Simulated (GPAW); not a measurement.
# Li K-edge XANES of Li2O (Fm-3m), part 3 of 4

Aim: the dependence of the Li K near-edge features of Li2O (Fm-3m) on volume.

GPAW 26.7.0; X-ray absorption from dipole matrix elements to empty bands, plane-wave PAW LDA.

So far. Step 4 (Spectrum with FCH, Li atom 2): The hole costs E(hole) − E(ground) = 52.72 eV, and the lowest empty level of the hole cell on the spectrum's mesh lies at 5.82 eV, which puts the zero at 58.54 eV. One term is added: -3.34 eV, since the hole is spin-paired here and a spin-polarised one costs that much less in the free atom (computed apart). The photon energy is then 55.20 eV. The tabulated edge of the element is 54.7 eV.

## Step 7: Reference energy of the supercell

Level of this step: plane-wave PAW DFT, LDA, self-consistent field (GPAW).

The cell changes for the next run, so it gets a reference energy of its own.

The cell differs from the one that the last finished run ended in (a 5.531 → 5.589 Å, b 5.531 → 5.589 Å, c 5.531 → 5.589 Å).

Input file scf.py:

```python
import numpy as np
from ase import Atoms
from ase.parallel import parprint, paropen
from gpaw import GPAW, PW, FermiDirac, Mixer, MixerDif, setup_paths
from gpaw.test import gen
setup_paths.insert(0, '.')
gen('Li', name='nch1s', xcname='LDA', corehole=(1, 0, 0), write_xml=True)
from gpaw.mpi import world
world.barrier()

atoms = Atoms('O6Li12',
    cell=[[-2.28171558, -2.28171558, -4.56343116],
     [-2.28171558, -2.28171558, 4.56343116],
     [-2.28171558, 4.56343116, 2.28171558]],
    scaled_positions=[[0, 0, 0],
     [0.66666667, 0, 0.33333333],
     [0.5, 0.5, 0],
     [0.33333333, 0, 0.66666667],
     [0.16666667, 0.5, 0.33333333],
     [0.83333333, 0.5, 0.66666667],
     [0.875, 0.625, 0],
     [0.54166667, 0.625, 0.33333333],
     [0.375, 0.125, 0],
     [0.20833333, 0.625, 0.66666667],
     [0.04166667, 0.125, 0.33333333],
     [0.70833333, 0.125, 0.66666667],
     [0.625, 0.875, 0],
     [0.29166667, 0.875, 0.33333333],
     [0.125, 0.375, 0],
     [0.95833333, 0.875, 0.66666667],
     [0.79166667, 0.375, 0.33333333],
     [0.45833333, 0.375, 0.66666667]],
    pbc=True)
atoms.calc = calc = GPAW(legacy_gpaw=True, mode=PW(500, force_complex_dtype=True), xc='LDA', setups={6: 'nch1s'},
    kpts={'size': (4, 3, 4), 'gamma': True}, occupations=FermiDirac(0.02),
    charge=0, mixer=Mixer(0.1, 5, 50), maxiter=150,
    convergence={'density': 0.0001, 'eigenstates': 1e-6}, txt='scf.txt')
energy = atoms.get_potential_energy() + calc.get_reference_energy()
ef = calc.get_fermi_level()
out = dict(energy=energy, fermi=ef, forces=atoms.get_forces().tolist())
parprint(f'all-electron energy {energy:.4f} eV, Fermi level {ef:.4f} eV')
ev = np.array([[calc.get_eigenvalues(k, s) for k in range(len(calc.get_ibz_k_points()))] for s in range(calc.get_number_of_spins())])
out['homo'], out['lumo'], out['counts'] = ev[ev < ef].max(), ev[ev > ef].min(), sorted(set((ev < ef).sum((0, 2)).tolist()))
out['filled'] = (ev[:, 0] < ef).sum(1).tolist()
import json
with paropen('out.json', 'w') as f:
    json.dump(out, f)
```

Command:

```bash
OMP_NUM_THREADS=1 mpirun -n 4 gpaw python scf.py
```

Numbers of over 12 decimals in the logs are rounded to 6 here.

What it wrote:

```text
Input parameters:
  convergence: {density: 0.0001,
                eigenstates: 1e-06}
  kpts: {gamma: True,
         size: (4, 3, 4)}
  maxiter: 150
  mixer: {backend: pulay,
          beta: 0.1,
          method: separate,
          nmaxold: 5,
          weight: 50}
  mode: {ecut: 500.0,
         force_complex_dtype: True,
         name: pw}
  occupations: {fixmagmom: False,
                name: fermi-dirac,
[...]
--------------------------------
2s(1) :    -0.105610     0.995217
*s    :     0.894390
2p(0) :    -0.041382     0.995581
*p    :     0.958618
*d    :     0.000000
--------------------------------

Diagonalizing with gridspacing h=0.050

state   all-electron     PAW
-------------------------------
2s:      -0.105610    -0.105589
2p:      -0.041382    -0.041286
*d:                    0.026692
*f:                    0.061621
-------------------------------
all-electron energy -14654.7216 eV, Fermi level 2.5723 eV
[key lines of the parts left out:]
Converged after 12 iterations.
Dipole moment: (0.000804, 0.000804, -0.001269) |e|*Ang
Free energy:    -91.967664
Fermi level: 2.57230
```

The job ended after 17 s (4 MPI ranks of Arm Neoverse V1, shared host; peak memory 0.27 GiB; 68 s of CPU time).

Reference energy: -14654.722 eV with the cores included.

## Step 8: Spectrum with FCH, Li atom 2

Shorter bonds are expected to push antibonding states and scattering resonances up, and longer ones down; the cell is scaled to test that.

Changed against the first core-hole run: volume scale from 1 to 0.97.

Input file xas.py:

```python
import numpy as np
from ase import Atoms
from ase.parallel import parprint, paropen
from gpaw import GPAW, PW, FermiDirac, Mixer, MixerDif, setup_paths
from gpaw.test import gen
setup_paths.insert(0, '.')
gen('Li', name='fch1s', xcname='LDA', corehole=(1, 0, 1), write_xml=True)
from gpaw.mpi import world
world.barrier()

atoms = Atoms('O6Li12',
    cell=[[-2.28171558, -2.28171558, -4.56343116],
     [-2.28171558, -2.28171558, 4.56343116],
     [-2.28171558, 4.56343116, 2.28171558]],
    scaled_positions=[[0, 0, 0],
     [0.66666667, 0, 0.33333333],
     [0.5, 0.5, 0],
     [0.33333333, 0, 0.66666667],
     [0.16666667, 0.5, 0.33333333],
     [0.83333333, 0.5, 0.66666667],
     [0.875, 0.625, 0],
     [0.54166667, 0.625, 0.33333333],
     [0.375, 0.125, 0],
     [0.20833333, 0.625, 0.66666667],
     [0.04166667, 0.125, 0.33333333],
     [0.70833333, 0.125, 0.66666667],
     [0.625, 0.875, 0],
     [0.29166667, 0.875, 0.33333333],
     [0.125, 0.375, 0],
     [0.95833333, 0.875, 0.66666667],
     [0.79166667, 0.375, 0.33333333],
     [0.45833333, 0.375, 0.66666667]],
    pbc=True)
atoms.calc = calc = GPAW(legacy_gpaw=True, mode=PW(500, force_complex_dtype=True), xc='LDA', setups={6: 'fch1s'},
    kpts={'size': (4, 3, 4), 'gamma': True}, occupations=FermiDirac(0.02),
    charge=0, mixer=Mixer(0.1, 5, 50), maxiter=150,
    convergence={'density': 0.0001, 'eigenstates': 1e-6}, txt='scf.txt')
energy = atoms.get_potential_energy() + calc.get_reference_energy()
ef = calc.get_fermi_level()
out = dict(energy=energy, fermi=ef, forces=atoms.get_forces().tolist())
parprint(f'all-electron energy {energy:.4f} eV, Fermi level {ef:.4f} eV')
ev = np.array([[calc.get_eigenvalues(k, s) for k in range(len(calc.get_ibz_k_points()))] for s in range(calc.get_number_of_spins())])
out['homo'], out['lumo'], out['counts'] = ev[ev < ef].max(), ev[ev > ef].min(), sorted(set((ev < ef).sum((0, 2)).tolist()))
out['filled'] = (ev[:, 0] < ef).sum(1).tolist()

from ase.units import Ha
from gpaw.xas import dipole_matrix_elements
nb = int(calc.get_number_of_electrons() / 2) + 88
top, nb = nb, nb + 8 + nb // 12
nscf = calc.fixed_density(kpts={'size': (5, 5, 5), 'gamma': True}, nbands=nb,
    convergence={'bands': top, 'eigenstates': 5e-3}, maxiter=60, txt='nscf.txt')
cell = atoms.cell.array
ops = [cell.T @ U.T @ np.linalg.inv(cell.T) for U in nscf.wfs.kd.symmetry.op_scc]
filled = [24]  # bands filled in the ground state, by spin
E = np.arange(-6, 34, 0.1)
fwhm = np.interp(E, [4, 25], [0.9, 3.5])
Y, X, zero, highest = 0, 0, 1e9, 1e9
for spin in range(nscf.get_number_of_spins()):
    wfs = nscf.wfs
    mine = wfs.bd.get_slice()  # this rank's bands
    A = dipole_matrix_elements(wfs.setups[6])
    eps = np.zeros((wfs.kd.nibzkpts, nb))
    d = np.zeros((3, A.shape[1], wfs.kd.nibzkpts, nb), complex)
    for kpt in wfs.kpt_u:
        if kpt.s == spin and 6 in kpt.P_ani:
            eps[kpt.k, mine] = kpt.eps_n * Ha
            d[:, :, kpt.k, mine] = (kpt.weight * wfs.nspins / 2) ** 0.5 * np.inner(A, kpt.P_ani[6])
    world.sum(eps)
    world.sum(d)
    T = np.einsum('amkn,bmkn->abkn', d, d.conj()).real
    T = sum(np.einsum('ai,ijkn,bj->abkn', R, T, R) for R in ops) / len(ops)
    empty = np.ones_like(eps, bool) & (np.arange(nb) >= filled[spin])
    zero, highest = min(zero, eps[empty].min()), min(highest, eps[:, top - 1].min())
    lines = [(eps, T, empty)] if spin == 0 else lines + [(eps, T, empty)]
for eps, T, empty in lines:
    f = np.einsum('aakn->akn', T).reshape(3, -1)
    x = eps.ravel() - zero
    w = np.interp(x, E, fwhm) / 2.35482
    g = np.exp(-0.5 * ((E[:, None] - x) / w) ** 2) / (w * (2 * np.pi) ** 0.5)
    Y = Y + (f * empty.ravel()) @ g.T
    X = X + (f * ~empty.ravel()) @ g.T
out.update(E=E.round(2).tolist(), xas=Y.tolist(), xes=X.tolist(), zero=zero, valid=highest - zero, nk=len(eps), nb=nb)
for i in range(0, len(E), 10):
    parprint(f'{E[i]:7.2f}', *(f'{v:10.3e}' for v in Y[:, i]))
import json
with paropen('out.json', 'w') as f:
    json.dump(out, f)
```

Command:

```bash
OMP_NUM_THREADS=1 mpirun -n 4 gpaw python xas.py
```

What it wrote:

```text
Input parameters:
  convergence: {density: 0.0001,
                eigenstates: 1e-06}
  kpts: {gamma: True,
         size: (4, 3, 4)}
  maxiter: 150
  mixer: {backend: pulay,
          beta: 0.1,
          method: separate,
          nmaxold: 5,
          weight: 50}
  mode: {ecut: 500.0,
         force_complex_dtype: True,
         name: pw}
  occupations: {fixmagmom: False,
                name: fermi-dirac,
[...]
*p    :     0.626952
*d    :     0.000000
--------------------------------

Diagonalizing with gridspacing h=0.050

state   all-electron     PAW
-------------------------------
2s:      -0.451969    -0.451984
2p:      -0.373048    -0.373160
*d:                   -0.093511
*f:                   -0.020693
-------------------------------
all-electron energy -14602.2796 eV, Fermi level 2.9042 eV
[...]
32.00  7.348e-04  7.348e-04  7.473e-04
  33.00  7.568e-04  7.568e-04  7.621e-04
[key lines of the parts left out:]
Converged after 14 iterations.
Dipole moment: (-0.539140, -0.539140, -0.921526) |e|*Ang
Free energy:   -106.914276
Fermi level: 2.90418
```

Wall time 82 s (4 MPI ranks); peak memory 0.42 GiB; 5.5 min of CPU time.

```
E (eV)  first run  this run
  -2.0       0.00      0.00
  -1.0       0.00      0.00
   0.0       0.23      0.21
   1.0       1.33      1.20
   2.0       1.89      1.92
   3.0       0.57      0.62
   4.0       0.90      0.61
   5.0       3.60      3.61
   6.0       1.87      2.23
   7.0       1.01      1.05
   8.0       0.51      0.56
   9.0       0.35      0.39
  10.0       0.34      0.33
  11.0       0.58      0.50
  12.0       0.82      0.76
  13.0       0.81      0.83
  14.0       0.65      0.69
  15.0       0.66      0.62
  16.0       0.90      0.80
  17.0       1.05      1.02
  18.0       0.93      1.00
  19.0       0.72      0.80
  20.0       0.54      0.61
  21.0       0.41      0.46
  22.0       0.31      0.35
  23.0       0.26      0.27
  24.0       0.25      0.24
  25.0       0.26      0.25
  26.0       0.24      0.25
  27.0       0.22      0.23
  28.0       0.20      0.21
  29.0       0.21      0.20
  30.0       0.22      0.20
```

Against the first run the r.m.s. difference is 12 %. The highest intensity below 16 eV goes from 5.0 eV (3.60) to 5.2 eV (3.72).

The photon energy of the zero moves by -0.05 eV.

## Step 9: Reference energy of the supercell

The cell changes for the next run, so it gets a reference energy of its own.

The cell differs from the one that the last finished run ended in (a 5.589 → 5.702 Å, b 5.589 → 5.702 Å, c 5.589 → 5.702 Å).

Changes to scf.py since step 7:

```diff
@@ -11,5 +11,5 @@
 atoms = Atoms('O6Li12',
-    cell=[[-2.28171558, -2.28171558, -4.56343116],
-     [-2.28171558, -2.28171558, 4.56343116],
-     [-2.28171558, 4.56343116, 2.28171558]],
+    cell=[[-2.32782327, -2.32782327, -4.65564653],
+     [-2.32782327, -2.32782327, 4.65564653],
+     [-2.32782327, 4.65564653, 2.32782327]],
     scaled_positions=[[0, 0, 0],
```

Command:

```bash
OMP_NUM_THREADS=1 mpirun -n 4 gpaw python scf.py
```

What it wrote:

```text
Input parameters:
  convergence: {density: 0.0001,
                eigenstates: 1e-06}
  kpts: {gamma: True,
         size: (4, 3, 4)}
  maxiter: 150
  mixer: {backend: pulay,
          beta: 0.1,
          method: separate,
          nmaxold: 5,
          weight: 50}
  mode: {ecut: 500.0,
         force_complex_dtype: True,
         name: pw}
  occupations: {fixmagmom: False,
                name: fermi-dirac,
[...]
--------------------------------
2s(1) :    -0.105610     0.995217
*s    :     0.894390
2p(0) :    -0.041382     0.995581
*p    :     0.958618
*d    :     0.000000
--------------------------------

Diagonalizing with gridspacing h=0.050

state   all-electron     PAW
-------------------------------
2s:      -0.105610    -0.105589
2p:      -0.041382    -0.041286
*d:                    0.026692
*f:                    0.061621
-------------------------------
all-electron energy -14654.5517 eV, Fermi level 2.2192 eV
[key lines of the parts left out:]
Converged after 12 iterations.
Dipole moment: (0.000777, 0.000777, -0.001006) |e|*Ang
Free energy:    -91.797746
Fermi level: 2.21924
```

It took 22 s on 4 MPI ranks; peak memory 0.28 GiB; 88 s of CPU time.

Reference energy: -14654.552 eV with the cores included.

## Step 10: Spectrum with FCH, Li atom 2

Shorter bonds are expected to push antibonding states and scattering resonances up, and longer ones down; the cell is scaled to test that.

Changed against the first core-hole run: volume scale from 1 to 1.03.

Changes to xas.py since step 8:

```diff
@@ -11,5 +11,5 @@
 atoms = Atoms('O6Li12',
-    cell=[[-2.28171558, -2.28171558, -4.56343116],
-     [-2.28171558, -2.28171558, 4.56343116],
-     [-2.28171558, 4.56343116, 2.28171558]],
+    cell=[[-2.32782327, -2.32782327, -4.65564653],
+     [-2.32782327, -2.32782327, 4.65564653],
+     [-2.32782327, 4.65564653, 2.32782327]],
     scaled_positions=[[0, 0, 0],
@@ -47,3 +47,3 @@
 from gpaw.xas import dipole_matrix_elements
-nb = int(calc.get_number_of_electrons() / 2) + 88
+nb = int(calc.get_number_of_electrons() / 2) + 93
 top, nb = nb, nb + 8 + nb // 12
```

Command:

```bash
OMP_NUM_THREADS=1 mpirun -n 4 gpaw python xas.py
```

What it wrote:

```text
Input parameters:
  convergence: {density: 0.0001,
                eigenstates: 1e-06}
  kpts: {gamma: True,
         size: (4, 3, 4)}
  maxiter: 150
  mixer: {backend: pulay,
          beta: 0.1,
          method: separate,
          nmaxold: 5,
          weight: 50}
  mode: {ecut: 500.0,
         force_complex_dtype: True,
         name: pw}
  occupations: {fixmagmom: False,
                name: fermi-dirac,
[...]
*p    :     0.626952
*d    :     0.000000
--------------------------------

Diagonalizing with gridspacing h=0.050

state   all-electron     PAW
-------------------------------
2s:      -0.451969    -0.451984
2p:      -0.373048    -0.373160
*d:                   -0.093511
*f:                   -0.020693
-------------------------------
all-electron energy -14601.5635 eV, Fermi level 2.5259 eV
[...]
32.00  8.218e-04  8.216e-04  8.210e-04
  33.00  8.375e-04  8.373e-04  8.197e-04
[key lines of the parts left out:]
Converged after 14 iterations.
Dipole moment: (-0.544655, -0.544654, -0.939661) |e|*Ang
Free energy:   -106.198171
Fermi level: 2.52588
```

The job ended after 2.5 min (4 MPI ranks; peak memory 0.52 GiB; 9.9 min of CPU time).

```
E (eV)  first run  this run
  -2.0       0.00      0.00
  -1.0       0.00      0.00
   0.0       0.23      0.26
   1.0       1.33      1.45
   2.0       1.89      1.83
   3.0       0.57      0.54
   4.0       0.90      1.30
   5.0       3.60      3.41
   6.0       1.87      1.63
   7.0       1.01      0.95
   8.0       0.51      0.47
   9.0       0.35      0.32
  10.0       0.34      0.38
  11.0       0.58      0.66
  12.0       0.82      0.86
  13.0       0.81      0.77
  14.0       0.65      0.63
  15.0       0.66      0.74
  16.0       0.90      0.99
  17.0       1.05      1.03
  18.0       0.93      0.85
  19.0       0.72      0.65
  20.0       0.54      0.48
  21.0       0.41      0.36
  22.0       0.31      0.28
  23.0       0.26      0.25
  24.0       0.25      0.26
  25.0       0.26      0.25
  26.0       0.24      0.23
  27.0       0.22      0.21
  28.0       0.20      0.21
  29.0       0.21      0.22
  30.0       0.22      0.23
```

The scaled spectrum changes by 11 % r.m.s. The highest intensity below 16 eV goes from 5.0 eV (3.60) to 4.8 eV (3.47).

The photon energy of the zero moves by +0.05 eV.

## Step 11: Supercell without a hole, the energy reference

The cell changes for the next run, so it gets a reference energy of its own.

The cell differs from the one that the last finished run ended in (a 5.702 → 5.757 Å, b 5.702 → 5.757 Å, c 5.702 → 5.757 Å).

Changes to scf.py since step 9:

```diff
@@ -11,5 +11,5 @@
 atoms = Atoms('O6Li12',
-    cell=[[-2.32782327, -2.32782327, -4.65564653],
-     [-2.32782327, -2.32782327, 4.65564653],
-     [-2.32782327, 4.65564653, 2.32782327]],
+    cell=[[-2.35020756, -2.35020756, -4.70041511],
+     [-2.35020756, -2.35020756, 4.70041511],
+     [-2.35020756, 4.70041511, 2.35020756]],
     scaled_positions=[[0, 0, 0],
```

Command:

```bash
OMP_NUM_THREADS=1 mpirun -n 4 gpaw python scf.py
```

What it wrote:

```text
Input parameters:
  convergence: {density: 0.0001,
                eigenstates: 1e-06}
  kpts: {gamma: True,
         size: (4, 3, 4)}
  maxiter: 150
  mixer: {backend: pulay,
          beta: 0.1,
          method: separate,
          nmaxold: 5,
          weight: 50}
  mode: {ecut: 500.0,
         force_complex_dtype: True,
         name: pw}
  occupations: {fixmagmom: False,
                name: fermi-dirac,
[...]
--------------------------------
2s(1) :    -0.105610     0.995217
*s    :     0.894390
2p(0) :    -0.041382     0.995581
*p    :     0.958618
*d    :     0.000000
--------------------------------

Diagonalizing with gridspacing h=0.050

state   all-electron     PAW
-------------------------------
2s:      -0.105610    -0.105589
2p:      -0.041382    -0.041286
*d:                    0.026692
*f:                    0.061621
-------------------------------
all-electron energy -14654.3879 eV, Fermi level 2.0092 eV
[key lines of the parts left out:]
Converged after 13 iterations.
Dipole moment: (0.000793, 0.000793, -0.000891) |e|*Ang
Free energy:    -91.633980
Fermi level: 2.00922
```

Run time: 24 s. Hardware: 4 MPI ranks; peak memory 0.28 GiB.

Reference energy: -14654.388 eV with the cores included.

(Continued in part 4 of 4.)

[Banner, clock and machine lines of the logs are left out without a mark of their own.]

[Logs are printed without paths, hosts, clocks, repeated set-up lines and the standing remarks that a program may print on its own settings, such as how far it seeks lower states.]

[Hosts, paths, dates, database ids (printed as entryN), source tags and the programs' standing remarks are cut or masked in the printed files.]

[Lists of maxima count a maximum above −3 eV only where it reaches 4 % of the highest in the window and stands out from its surroundings by 2 % of it (1.5 % where it reaches 55 %); shoulders and weaker maxima are passed over, and of the rest the first, up to two pre-edge ones and the few strongest are named.]
